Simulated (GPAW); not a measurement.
**Optical response of AgBr**

Wanted: where AgBr starts to absorb, how strongly, and its refractive index. The cell comes from an older database entry, whose edges can differ from later determinations, mostly by under a per cent.

Main program and level: GPAW 26.7.0; DFT, LDA, plane-wave PAW (GPAW data sets), scalar-relativistic, RPA, optical limit.

The database entry behind the starting cell differs from later determinations by our own check (about 0.6 % short of the room-temperature cell), so it need not match the best structure at ambient conditions.

## 1. Starting point

Symmetry: Fm-3m, No. 225, cubic system. Conventional cell: a = 5.740 Å, b = 5.740 Å, c = 5.740 Å, α = 90.00°, β = 90.00°, γ = 90.00°. Ag has 6 Br at 2.87 Å nearest. Nearest to Br lie 6 Ag at 2.87 Å. Farther neighbours and most contacts between anions are not listed.

## 2. Ground state

First the ground state: is it a metal or has it a gap?

This step: DFT, LDA, plane-wave PAW (GPAW data sets), scalar-relativistic, ground state (GPAW 26.7.0).

Input file gs.py:

```python
from ase import Atoms
from ase.dft.bandgap import bandgap
from gpaw import GPAW, PW, FermiDirac

atoms = Atoms(['Ag', 'Br'],
              cell=[[0.000000000000, 2.870150000000, 2.870150000000],
                    [2.870150000000, 0.000000000000, 2.870150000000],
                    [2.870150000000, 2.870150000000, 0.000000000000]],
              scaled_positions=[[0.000000000000, 0.000000000000, 0.000000000000],
                                [0.500000000000, 0.500000000000, 0.500000000000]],
              pbc=[True, True, True])
atoms.calc = GPAW(mode=PW(450), xc='LDA', kpts={'size': (7, 7, 7), 'gamma': True},
                  occupations=FermiDirac(0.05), maxiter=150, txt='gs.txt')
print('energy (eV)', atoms.get_potential_energy())
print('Fermi level (eV)', atoms.calc.get_fermi_level())
print('valence electrons', atoms.calc.get_number_of_electrons())
print('gap (eV)', bandgap(atoms.calc, output=None)[0])
print('direct gap (eV)', bandgap(atoms.calc, direct=True, output=None)[0])
atoms.calc.write('gs.gpw')
```

Run with:

```
$ OMP_NUM_THREADS=1 python gs.py
```

Numbers of over 12 decimals in the logs are rounded to 6 here.

What it wrote:

```text
__  _  _
 | _ |_)|_||  |
 |__||  | ||/\| - 26.7.0

Versions:
  Python: 3.12.14
  ASE:    3.29.0
  Numpy:  2.5.5
  Scipy:  1.18.1
  Libxc:  7.0.0

Input parameters:
  mode=PW(ecut=450.000000),
  kpts=MonkhorstPack(size=(7, 7, 7), gamma=True),
  maxiter=150,
  occupations=Occupations(name='fermi-dirac', width=0.05, fixmagmom=False),
  xc=XC(name='LDA')

Diagonalizing LCAO Hamiltonian
Converting LCAO to pw mode

                Br

       Ag

Atoms  # Å, Bohr magnetons
|   | symbol |        x |        y |        z |    initial magnetic moments |
| 0 |     Ag | 0.000000 | 0.000000 | 0.000000 | ( 0.0000,  0.0000,  0.0000) |
| 1 |     Br | 2.870150 | 2.870150 | 2.870150 | ( 0.0000,  0.0000,  0.0000) |

Unit cell  # Å
| periodic |        x |        y |        z |  lengths |    angles |
|      yes | 0.000000 | 2.870150 | 2.870150 | 4.059005 | 60.000000 |
|      yes | 2.870150 | 0.000000 | 2.870150 | 4.059005 | 60.000000 |
|      yes | 2.870150 | 2.870150 | 0.000000 | 4.059005 | 60.000000 |

Number of symmetries: 48
Symmetry operations  # r_c * U_cc + t_c -> r_c
|    | kind |            matrix            |
|  0 |  σ   |  1, 0, 0,  1, 0,-1,  1,-1, 0 |
|  1 |  C2  |  1, 0, 0,  1,-1, 0,  1, 0,-1 |
|  2 |  E   |  1, 0, 0,  0, 1, 0,  0, 0, 1 |
|  3 |  σ   |  1, 0, 0,  0, 0, 1,  0, 1, 0 |
|  4 |  C4  |  1, 0,-1,  1, 0, 0,  1,-1, 0 |
|  5 |  S6  |  1, 0,-1,  1,-1, 0,  1, 0, 0 |
|  6 |  σ   |  1, 0,-1,  0, 1,-1,  0, 0,-1 |
|  7 |  C3  |  1, 0,-1,  0, 0,-1,  0, 1,-1 |
|  8 |  S6  |  1,-1, 0,  1, 0, 0,  1, 0,-1 |
|  9 |  C4  |  1,-1, 0,  1, 0,-1,  1, 0, 0 |
| 10 |  C3  |  1,-1, 0,  0,-1, 1,  0,-1, 0 |
| 11 |  σ   |  1,-1, 0,  0,-1, 0,  0,-1, 1 |
| 12 |  σ   |  0, 1, 0,  1, 0, 0,  0, 0, 1 |
| 13 |  C4  |  0, 1, 0,  0, 1,-1, -1, 1, 0 |
| 14 |  C3  |  0, 1, 0,  0, 0, 1,  1, 0, 0 |
| 15 |  S6  |  0, 1, 0, -1, 1, 0,  0, 1,-1 |
| 16 |  C2  |  0, 1,-1,  1, 0,-1,  0, 0,-1 |
| 17 |  σ   |  0, 1,-1,  0, 1, 0, -1, 1, 0 |
| 18 |  S4  |  0, 1,-1,  0, 0,-1,  1, 0,-1 |
| 19 |  C4  |  0, 1,-1, -1, 1, 0,  0, 1, 0 |
| 20 |  C3  |  0, 0, 1,  1, 0, 0,  0, 1, 0 |
| 21 |  σ   |  0, 0, 1,  0, 1, 0,  1, 0, 0 |
| 22 |  S6  |  0, 0, 1,  0,-1, 1, -1, 0, 1 |
| 23 |  C4  |  0, 0, 1, -1, 0, 1,  0,-1, 1 |
| 24 |  S4  |  0, 0,-1,  1, 0,-1,  0, 1,-1 |
| 25 |  C3  |  0, 0,-1,  0, 1,-1,  1, 0,-1 |
| 26 |  C2  |  0, 0,-1,  0,-1, 0, -1, 0, 0 |
| 27 |  S6  |  0, 0,-1, -1, 0, 0,  0,-1, 0 |
| 28 |  S4  |  0,-1, 1,  1,-1, 0,  0,-1, 0 |
| 29 |  C4  |  0,-1, 1,  0, 0, 1, -1, 0, 1 |
| 30 |  C2  |  0,-1, 1,  0,-1, 0,  1,-1, 0 |
| 31 |  σ   |  0,-1, 1, -1, 0, 1,  0, 0, 1 |
| 32 |  C3  |  0,-1, 0,  1,-1, 0,  0,-1, 1 |
| 33 |  S6  |  0,-1, 0,  0, 0,-1, -1, 0, 0 |
| 34 |  S4  |  0,-1, 0,  0,-1, 1,  1,-1, 0 |
| 35 |  C2  |  0,-1, 0, -1, 0, 0,  0, 0,-1 |
| 36 |  C2  | -1, 1, 0,  0, 1, 0,  0, 1,-1 |
| 37 |  S6  | -1, 1, 0,  0, 1,-1,  0, 1, 0 |
| 38 |  S4  | -1, 1, 0, -1, 0, 1, -1, 0, 0 |
| 39 |  C3  | -1, 1, 0, -1, 0, 0, -1, 0, 1 |
| 40 |  S6  | -1, 0, 1,  0, 0, 1,  0,-1, 1 |
| 41 |  C2  | -1, 0, 1,  0,-1, 1,  0, 0, 1 |
| 42 |  C3  | -1, 0, 1, -1, 1, 0, -1, 0, 0 |
| 43 |  S4  | -1, 0, 1, -1, 0, 0, -1, 1, 0 |
| 44 |  C2  | -1, 0, 0,  0, 0,-1,  0,-1, 0 |
| 45 |  i   | -1, 0, 0,  0,-1, 0,  0, 0,-1 |
| 46 |  σ   | -1, 0, 0, -1, 1, 0, -1, 0, 1 |
| 47 |  C2  | -1, 0, 0, -1, 0, 1, -1, 1, 0 |

BZ-sampling:
  Number of BZ points: 343
  Number of IBZ points: 20

  Monkhorst-Pack size: [7, 7, 7]
  Monkhorst-Pack shift: [0, 0, 0]

K-points  # in reciprocal-cell coordinates
|     |                                coordinates |     weight |
|   0 | (  0.00000000,   0.00000000,   0.00000000) | 0.00291545 |
|   1 | (  0.14285714,   0.14285714,   0.00000000) | 0.01749271 |
|   2 | (  0.14285714,   0.14285714,   0.14285714) | 0.02332362 |
|   3 | (  0.28571429,   0.14285714,   0.14285714) | 0.03498542 |
|   4 | (  0.28571429,   0.28571429,   0.00000000) | 0.01749271 |
|   5 | (  0.28571429,   0.28571429,   0.14285714) | 0.06997085 |
|   6 | (  0.28571429,   0.28571429,   0.28571429) | 0.02332362 |
|   7 | (  0.42857143,  -0.28571429,  -0.28571429) | 0.03498542 |
|   8 | (  0.42857143,   0.28571429,  -0.42857143) | 0.13994169 |
|   9 | (  0.42857143,   0.28571429,  -0.28571429) | 0.06997085 |
| ... |                                            |            |
|  19 | (  0.42857143,   0.42857143,   0.42857143) | 0.02332362 |

Plane wave coefficients: 1032
Cutoff: 450.000000 eV

Spin-components: 1 (collinear spins)
Bands:           16
Projectors:      11
Spin-degeneracy: 2
Datatype:        complex128

Parallelization:
  kpt:    1
  domain: 1
  band:   1

Density:
  Valence electrons: 24.0
  Components: 1
  Grid points: [20 20 20]
  Charge: 0.0  # |e|

Potential:
  Grid points: [20 20 20]

species:
  Ag:
    name:    Silver
    id:
    Z:       47.0
    valence: 17
    core:    30
    charge:  0.0  # [|e|]
    compensation charges:
      type: gauss
      rc: 0.40  # [Å]
      lmax: 2
    cutoffs:
      filter: 2.35  # [Å]
      core: 2.19  # [Å]
    projectors
    | kind |    occ | energy [eV] | rcut [Å] |
    |   5s |  1.000 |      -4.708 |    1.286 |
    |   4p |  6.000 |     -58.678 |    1.328 |
    |   5p |  0.000 |      -0.844 |    1.328 |
    |   4d | 10.000 |      -7.664 |    1.180 |
    |    s |        |      22.503 |    1.286 |
    |    d |        |      19.547 |    1.180 |

    Using partial waves for Ag as LCAO basis

  Br:
    name:    Bromine
    id:
    Z:       35.0
    valence: 7
    core:    28
    charge:  0.0  # [|e|]
    compensation charges:
      type: gauss
      rc: 0.35  # [Å]
      lmax: 2
    cutoffs:
      filter: 1.98  # [Å]
      core: 2.38  # [Å]
    projectors
    | kind |    occ | energy [eV] | rcut [Å] |
    |   4s |  2.000 |     -20.306 |    1.111 |
    |   4p |  5.000 |      -8.003 |    1.111 |
    |    s |        |       6.906 |    1.111 |
    |    p |        |      19.208 |    1.111 |
    |    d |        |       0.000 |    1.111 |

    Using partial waves for Br as LCAO basis

Reference energy: -215277.076642  # eV

eigensolver:
  PPCG
  Converge bands: occupied
  niter=2

density mixing:
  MSR1-Mixer
  Pratt-step length: 0.05
  Maximum mixing coefficient: 0.75
  Old densities: 10
  SVD Regularization: 0.005
  Good broyden scale: 1.0
  Trust region scale: 1.0
  Backstep threshold: 4.0
  History deletion threshold: 6.0
  Fourier metric: weight=20.0, sigma=0.015

occupation numbers:
  Fermi-Dirac:
    width: 0.0500  # eV

poisson solver:
  ecut: 3600.000000  # eV

xc functional:
  name: None

convergence criteria:
- Maximum [total energy] change in last 3 cyles: 0.0005 eV / valence electron
- Maximum integral of absolute [dens]ity change: 0.0001 electrons / valence electron
- Maximum integral of absolute [eigenst]ate change: 4e-08 eV^2 / valence electron
maximum number of iterations: 150

SCF iterations
|iter     |      energy | eigst |  dens |
|iter:   1||   -6.556941 | -0.70 |       |
|iter:   2||   -6.534392 | -2.92 | -1.65 |
|iter:   3||   -6.460168 | -2.05 | -1.69 |
|iter:   4||   -6.457531 | -3.88 | -2.08 |
|iter:   5||   -6.456939c| -4.28 | -2.47 |
|iter:   6||   -6.456945c| -6.13 | -3.27 |
|iter:   7||   -6.456946c| -7.33 | -3.81 |
|iter:   8||   -6.456946c| -7.80c| -5.09c|

Converged in 8 steps
SCF loop duration: 3.522 s (0.440 s/step)
Energy contributions relative to reference atoms: (reference = -215277.076642)

Energy contributions:
  Kinetic:           5.706346
  Coulomb:          -5.821433
  Zero:              0.001921
  External:          0.000000
  Xc:               -6.343664
  Entropy:          -0.000231
  Spinorbit:         0.000000
  ----------------------------
  Free energy:      -6.457061
  Extrapolated:     -6.456946

dipole moment: (-17.674378, -17.674378, -17.674378)  # |e|*Ang

Fermi level: 4.084
Eigenvalues  # (at kpt = [0.000, 0.000, 0.000])
| band index |      eig [eV] | occ [0-2] |
|          0 |       -49.736 |     2.000 |
|        ... |               |           |
|          4 |         0.991 |     2.000 |
|          5 |         0.991 |     2.000 |
|          6 |         0.992 |     2.000 |
|          7 |         0.992 |     2.000 |
|          8 |         0.992 |     2.000 |
|          9 |         1.892 |     2.000 |
|         10 |         1.892 |     2.000 |
|         11 |         1.892 |     2.000 |
|         12 |         4.213 |     0.142 |
|         13 |        13.700 |     0.000 |
|         14 |        13.700 |     0.000 |
|         15 |        13.700 |     0.000 |

Gap: 0.440 eV
Transition (v -> c):
  (s=0, k=19, n=11, [0.43, 0.43, 0.43]) -> (s=0, k=0, n=12, [0.00, 0.00, 0.00])
Direct/indirect transitions are different
Direct gap: 2.321 eV
Transition at: (s=0, k=0, n=11, [0.00, 0.00, 0.00])

--- standard output ---
energy (eV) -6.456946
Fermi level (eV) 4.083956
valence electrons 24.0
gap (eV) 0.440050
direct gap (eV) 2.320934
```

Wall time 5.2 s (1 thread of Arm Neoverse V1, shared host); peak memory 0.13 GiB.

Read-outs, printed or worked out from the files:

```
energy                 : -6.457 eV
Fermi energy           : 4.084 eV
gap on the k-mesh      : 0.4400 eV
direct gap on the mesh : 2.321 eV
electrons              : 24
```

There is a gap, 0.44 eV on this mesh (points off the mesh can give less), so no carriers' term is needed.

## 3. Bands for the response

At the fixed density, many empty bands are solved on the mesh of the response, since the spectrum sums over them.

This step: DFT, LDA, plane-wave PAW (GPAW data sets), scalar-relativistic, bands at fixed density (GPAW 26.7.0).

Input file nscf.py:

```python
from ase.dft.bandgap import bandgap
from gpaw import GPAW, FermiDirac

calc = GPAW('gs.gpw').fixed_density(kpts={'size': (12, 12, 12), 'gamma': True}, nbands=43, convergence={'bands': 37},
                                    occupations=FermiDirac(0.001), txt='nscf.txt')
print('gap (eV)', bandgap(calc, output=None)[0])
print('direct gap (eV)', bandgap(calc, direct=True, output=None)[0])
print('top band over the Fermi level (eV)', min(calc.get_eigenvalues(kpt=k)[36] for k in range(len(calc.get_ibz_k_points()))) - calc.get_fermi_level())
calc.write('full.gpw', mode='all')
```

Run with:

```
$ OMP_NUM_THREADS=1 python nscf.py
```

What it wrote:

```text
Diagonalizing LCAO Hamiltonian
Converting LCAO to pw mode
convergence criteria:
- Maximum integral of absolute [eigenst]ate change: 4e-08 eV^2 / valence electron
maximum number of iterations: 150

SCF iterations
|iter     |      energy | eigst |  dens |
|iter:   1||             | +3.36 |       |
|iter:   2||             | +1.88 |       |
|iter:   3||             | +0.85 |       |
|iter:   4||             | -0.29 |       |
|iter:   5||             | -1.25 |       |
|iter:   6||             | -2.10 |       |
|iter:   7||             | -2.97 |       |
|iter:   8||             | -3.70 |       |
|iter:   9||             | -4.43 |       |
|iter:  10||             | -5.01 |       |
|iter:  11||             | -5.59 |       |
|iter:  12||             | -6.09 |       |
|iter:  13||             | -6.66 |       |
|iter:  14||             | -7.15 |       |
|iter:  15||             | -7.69c|       |
SCF steps: 15
  __  _  _
 | _ |_)|_||  |
 |__||  | ||/\| - 26.7.0

Versions:
  Python: 3.12.14
  ASE:    3.29.0
  Numpy:  2.5.5
  Scipy:  1.18.1
  Libxc:  7.0.0

Input parameters:
  mode=PW(ecut=450.000000),
  convergence={'bands': 37},
  gpts=array([20, 20, 20]),
  kpts=MonkhorstPack(size=(12, 12, 12), gamma=True),
  maxiter=150,
  nbands=43,
  occupations=Occupations(name='fermi-dirac', width=0.001, fixmagmom=False),
  parallel={},
  xc=XC(name='LDA')

--- standard output ---
gap (eV) 0.364833
direct gap (eV) 2.320934
top band over the Fermi level (eV) 31.863380
```

It took 60 s on 1 thread; peak memory 0.2 GiB.

This step gave:

| Item | Value |
| --- | --- |
| gap on the k-mesh | 0.3648 eV |

[end of part 1 of 2]

[Machine, clock and banner lines and Python warnings are left out of the logs.]

[Logs are printed without paths, hosts, clocks, repeated set-up lines and the standing remarks that a program may print on its own settings, such as how far it seeks lower states.]

[Hosts, paths, dates, database ids (printed as entryN), source tags and the programs' standing remarks are cut or masked in the printed files.]
